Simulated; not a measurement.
# Charge state +1 of H_Cl in KCl (Fm-3m), part 2 of 2

Aim: the structure, spin and electronic states of H_Cl in KCl (Fm-3m) with charge +1. The model is a cell of 54 host atoms with 1 Cl taken out and 1 H put in.

Plane-wave PAW DFT, PBEsol; relaxation and single points of a defect supercell at fixed charge in a uniform background.

So far: The structure; Relaxing the atoms, PBEsol.

## (3) Single point on the relaxed structure

Level of this step: plane-wave PAW DFT, PBEsol; single point of a charged defect supercell on the structure relaxed with PBEsol.

The relaxed structure is kept and the sampling changed to a 2×2×2 shifted mesh. This run also reports how far each state near the gap is spread, and the spin density at the nuclei.

The sampling is now a 2×2×2 shifted mesh.

File qp1_M1.point/input.yaml:

```yaml
crystal:
  checkpoint: "../qp1_M1.relax.run"
  host: checkpoint
total_charge: 1
basis:
  ecutwfc: 420
  xc_grid: 2
hamiltonian:
  xc: pbesol
kpoints:
  mp_grid: { grid: [2, 2, 2], shift: [0.5, 0.5, 0.5] }
magnetization:
  spin_polarized: true
  initial_magnetization: 1
  spin_locking: { lock_magnetization: hard }
scf:
  occupations: { method: fermi_dirac, width: 0.01 }
  max_iter: 80
output:
  forces: true
  eigenvalues: true
  charged_corrections:
    epsilon: 2.38
    static_epsilon: 5.25
    defect_position: [0.5, 0.5, 0.5]
  eigenstates: { localisation: true }
  populations: true
  efg: {}
checkpoint:
  read: "../qp1_M1.relax.run"
  write: "../qp1_M1.point.run"
  compress: false
  write_wavefunctions: false
  write_every: 100000
```

Started as:

```sh
$ dft run input.yaml --threads 4 --pin off --max-ram 14131MiB --backend cpu --events-out ev --progress --plain --runs-dir out
```

Numbers of over 12 decimals in the logs are rounded to 6 here.

Log:

```text
[...]
crystal.checkpoint: the structure is that of <dir>, a `relax` run, at its step 5: its result, under pbesol at a charge of 1 e; 54 atoms read, 0 with a starting moment; crystal.structure_sha256 for this input is
[...]
Crystal: 54 atoms, lattice volume = 1642.389 Å³
Basis set: ecut = 420 eV, 32143 PW (Γ), exchange–correlation on 180×180×180 points (8 copies of the dense FFT grid, shifted against one another)
Bands: 267, of which v1, the nominal top of the filled ones, is band 213 counted from 1 (212 counted from 0)
Symmetry: 1 space group operations
[...]
k-points: 4 of 8 (time reversal used)
[...]
Starting moments: Σ|m| = 1 μB on 54 of 54 sites; this step starts from the density that it was given
[...]
SCF iter   6: F=-68633.407323 eV  HF=-68633.407323 eV  |F-HF|=6.11e-10  |Δ(HF+E_count)|=   2.60e-8  Δρ=1.55e-7 (↑1.55e-7 ↓1.23e-7)  dr2=2.00e-9  dr2_m=3.86e-11  M=1.000 μB ∫|m|=1.018 μB  ethr=3.75e-12  ⟨swp⟩=2.0  Hψ=6171  notcnv=0
SCF 1 converged in 6 iterations: F = -68633.407323 eV  dr2 = 2.00e-9
[...]
SCF converged after 6 iterations
Stability checked in part: among states of this total moment the steps that led to this state did not find it unstable. No probe was made; neither looks for a lower state of another moment (fixed_total_moment; see scf.lower_state_search)
an eigenvalue changed by more than its tolerance at an iteration that met the thresholds in force, so the SCF went on 1 time: the last check found none over its tolerance
Magnetization: 1.0000 μB (213.0000 up, 212.0000 down)
Absolute magnetization: 1.0185 μB (∫|ρ↑−ρ↓|, with the PAW one-centre terms)
[...]
Per-site moments (μB) at R_I (Å): [(3.724670520000484e-5, 1.262489), (2.0160629418783657e-5, 1.285011), (2.5976344473373888e-5, 1.285011), [... 51 left out ...]
Free energy (F): -68633.407323 eV
[...]
Internal energy: -68633.407323 eV  (E = F + TS)
E sigma→0 (E₀):  -68633.407323 eV
Fermi energy:    2.188099 (↑ 3.531441, ↓ 2.184750) eV
[...]
--- Forces (eV/Å), atoms counted from 1 ---
  atom   1  K      0.00039852     0.00060290     0.00111368
  atom   2  Cl     0.00258061     0.00037466     0.00215440
  [... 7 atoms left out ...]
  atom  10  Cl    -0.00030832    -0.00280219    -0.00197544
  [... 15 atoms left out ...]
  atom  26  Cl    -0.00228287    -0.00049101     0.00016528
  [... 1 atom left out ...]
  atom  28  H      0.00082185    -0.00087965    -0.00113711
  atom  29  K     -0.00052551     0.00023868     0.00448365
  [... 2 atoms left out ...]
  atom  32  Cl     0.00047032    -0.00002060     0.00112689
  atom  33  K     -0.00094602     0.00468318    -0.00047932
  [... 1 atom left out ...]
  atom  35  K     -0.00358997    -0.00033401     0.00099849
  [... 9 atoms left out ...]
  atom  45  K      0.00609678     0.00144634     0.00099747
  [... 1 atom left out ...]
  atom  47  K      0.00000850    -0.00507392    -0.00032412
  [... 3 atoms left out ...]
  atom  51  K      0.00004894     0.00032022    -0.00746364
  [... 3 atoms left out ...]
  max |Σ_I F_I| component: 2.08e-6 eV/Å
--- PAW observables at the nuclei: V_zz in 10²¹ V/m², potentials from the cell's mean, atoms counted from 1 ---
  [... 18 lines on atoms farther from the defect left out ...]
  atom  10  Cl V_zz =    +0.567711   η = 0.8665   by run symmetry: allowed
            electrostatic potential = -1772.735410 V   contact ρ = 24015.933093 e/Å³   contact ρ_s (e/Å³): all electrons +0.001804, valence +0.002510
  [... 30 lines on atoms farther from the defect left out ...]
  atom  26  Cl V_zz =    +0.569877   η = 0.8731   by run symmetry: allowed
[...]
atom  28  H  V_zz =    -0.000279   η = 0.3083   by run symmetry: allowed
[...]
atom  29  K  V_zz =    +1.577650   η = 0.0054   by run symmetry: allowed
[...]
atom  32  Cl V_zz =    +0.567784   η = 0.8809   by run symmetry: allowed
[...]
atom  33  K  V_zz =    +1.573097   η = 0.0027   by run symmetry: allowed
[...]
atom  35  K  V_zz =    +1.578966   η = 0.0066   by run symmetry: allowed
[...]
atom  45  K  V_zz =    +1.562516   η = 0.0012   by run symmetry: allowed
[...]
atom  47  K  V_zz =    +1.565510   η = 0.0028   by run symmetry: allowed
[...]
atom  51  K  V_zz =    +1.558581   η = 0.0088   by run symmetry: allowed
[...]
--- Charged-cell corrections in eV (Makov–Payne, q = +1.000 e, ε = 2.380 of the electrons, 5.250 with the ions) ---
[...]
E_corr1          = +0.740558  (monopole, q²α_M/2εL)
  F Makov-Payne    = n/a  (the rows are of the electrons' constant alone; dft place-levels tells what screens the charge)
[...]
--- Band table (eV; the first three rows and the last of 8) ---
[...]
[... further k-points left out ...]
--- Löwdin populations: 54 sites ---
  site symbol       q [e]    m [muB]
     0      K      8.2389     0.0000
     1     Cl      7.6965     0.0000
  [... 7 atoms left out ...]
     9     Cl      7.6963     0.0019
  [... 15 atoms left out ...]
    25     Cl      7.6962     0.0021
  [... 1 atom left out ...]
    27      H      0.9572     0.9409
    28      K      8.2313     0.0050
  [... 2 atoms left out ...]
    31     Cl      7.6962     0.0021
    32      K      8.2315     0.0050
  [... 1 atom left out ...]
    34      K      8.2315     0.0050
  [... 9 atoms left out ...]
    44      K      8.2321     0.0054
  [... 1 atom left out ...]
    46      K      8.2321     0.0054
  [... 3 atoms left out ...]
    50      K      8.2323     0.0054
  [... 3 atoms left out ...]
  spilling = 0.003696 (of n_electrons = 425.000000)
```

Elapsed: 5.3 min, on 4 threads of Arm Neoverse V1, shared host; peak memory 7.8 GiB.

The column dr2 measures how far the density is from self-consistency, as an energy; F and HF (Harris–Foulkes) agree once it is small.

Under PBEsol at a 2×2×2 shifted mesh the largest force component on this structure is 0.01 eV/Å.

States next to the filling edge at the first k-point, on the run's own zero (eigenstates.tsv). The participation number counts the atoms that a state is spread over, of 54; bands count from 0.

```
spin  band  energy (eV)  occupation  participation  largest share on  share
down   206        0.747        1.00           16.0              Cl48   0.10
down   207        0.750        1.00           13.9               Cl8   0.14
down   208        0.750        1.00           13.9              Cl36   0.14
down   209        0.806        1.00           21.4               Cl2   0.09
down   210        0.873        1.00           23.4              Cl48   0.07
down   211        0.873        1.00           23.4              Cl52   0.07
down   212        3.495        0.00            1.6               H28   0.80
down   213        6.281        0.00           52.8               H28   0.03
down   214        7.178        0.00           36.7               H28   0.09
down   215        7.369        0.00           15.9               H28   0.18
down   216        7.370        0.00           15.9               H28   0.18
  up   207        0.746        1.00           15.9              Cl48   0.10
  up   208        0.750        1.00           13.9               Cl8   0.14
  up   209        0.750        1.00           13.8              Cl36   0.14
  up   210        0.808        1.00           21.7               Cl2   0.09
  up   211        0.872        1.00           23.3              Cl48   0.07
  up   212        0.872        1.00           23.3              Cl52   0.07
  up   213        6.183        0.00           53.1               H28   0.03
  up   214        6.999        0.00           14.7               H28   0.22
  up   215        7.098        0.00            8.2               H28   0.31
  up   216        7.100        0.00            8.2               H28   0.31
  up   217        7.477        0.00           45.4               H28   0.07
```

Under PBEsol at the first k-point of a 2×2×2 shifted mesh, the highest filled state is spin down, spread over 23 of 54 atoms, and the lowest empty one, 2.62 eV above it, is spin down, spread over 2 of 54 atoms.

Löwdin populations of the atoms near the centre, and their excess over far atoms of the same element, which can also hold differences between inequivalent host sites (the log counts sites from 0):

```
atom  distance from the centre (Å)  electrons  excess
 H28                          0.06      0.957       -
 K33                          3.34      8.231  -0.005
 K45                          3.35      8.232  -0.004
 K29                          3.35      8.231  -0.005
 K51                          3.35      8.232  -0.004
 K35                          3.35      8.231  -0.005
 K47                          3.37      8.232  -0.004
Cl26                          4.33      7.696   0.000
```

The largest moments in the atoms' spheres: H28 0.90, Cl44 0.00, Cl46 0.00, Cl40 0.00, Cl34 0.00, Cl32 0.00 μB.

Contact couplings A = (2/3) μ0 ge μB gN μN ρs / (2S h), for each element's most abundant magnetic isotope:

```
atom  isotope  distance from the centre (Å)  contact spin density (e/Å³)  A (MHz)
 H28       1H                          0.06                         2.10   1389.8
Cl44     35Cl                          4.33                      0.00249      0.2
Cl46     35Cl                          4.34                      0.00247      0.2
Cl40     35Cl                          4.34                      0.00243      0.2
Cl34     35Cl                          4.33                      0.00220      0.1
Cl32     35Cl                          4.33                      0.00215      0.1
Cl26     35Cl                          4.33                      0.00211      0.1
Cl30     35Cl                          4.35                      0.00209      0.1
Cl24     35Cl                          4.35                      0.00205      0.1
Cl22     35Cl                          4.34                      0.00203      0.1
```

From the caveats of place-levels on the PBEsol run of this state at a 2×2×2 shifted mesh, each cut to its opening words:

- charge +1 (1 μB): its alignment with the host at atomic sites is doubtful: the cell is too small to show whether the defect's potential has decayed: take a larger one

## (4) Results

```yaml
charge: +1
total_moment: 1.00 μB, locked in the input
energy_gained_in_the_first_finished_relaxation_of_this_state_as_set_up: 0.64 eV, from the randomly displaced start
largest_displacement_from_the_ideal_sites: 0.23 Å
neighbours_of_h28: K 3.32, K 3.33, K 3.33, K 3.38, K 3.38, K 3.39 Å
correction_by_place_levels_image_charge_and_alignment_pbesol: 0.22 eV
move_of_h28_off_its_site: 0.06 Å
highest_filled_state_at_the_first_k_point: spin down, spread over 23 of 54 atoms
lowest_empty_state_at_the_first_k_point: 2.62 eV above it, spin down, spread over 2 of 54 atoms
largest_moment_in_an_atom_s_sphere: 0.90 μB on H28
largest_contact_hyperfine_coupling: 1390 MHz (1H, H28)
```

What this shows: At charge +1 the cell relaxes by 0.64 eV from its start (a figure that depends in part on that start) in its first finished relaxation; after the last one (PBEsol) atoms stand up to 0.23 Å from the ideal sites; at the first k-point the highest filled state is spread over 23 of 54 atoms and the lowest empty one lies 2.62 eV above it. place-levels (PBEsol) holds charge +1 at 1 μB, and puts (+1/0) at 1.01 eV above the valence top, with a gap of 5.10 eV. The energy fell by 0.640 eV from the randomly displaced start; against the sites as typed, K51 ends farthest off, by 0.23 Å, once the mean shift is taken out. Against a neutral run at the same places, place-levels reads the difference in charge as narrow (0.00 Å where it is widest against the cell, wide from 1.87 Å); the carrier so read can be that of either run. What this leaves open: PBEsol makes the gap too small and tends to spread out bound carriers.

[Logs are printed without paths, hosts, clocks, repeated set-up lines and the standing remarks that a program may print on its own settings, such as how far it seeks lower states.]

[Hosts, paths, dates, database ids (printed as entryN), source tags and the programs' standing remarks are cut or masked in the printed files.]

[A defect's name tells the site on which it was built; relaxed atoms can leave that site.]

[For some hosts the program warned that the k-mesh of the response run may be too coarse for force constants and the static dielectric constant; such warnings are not shown here.]
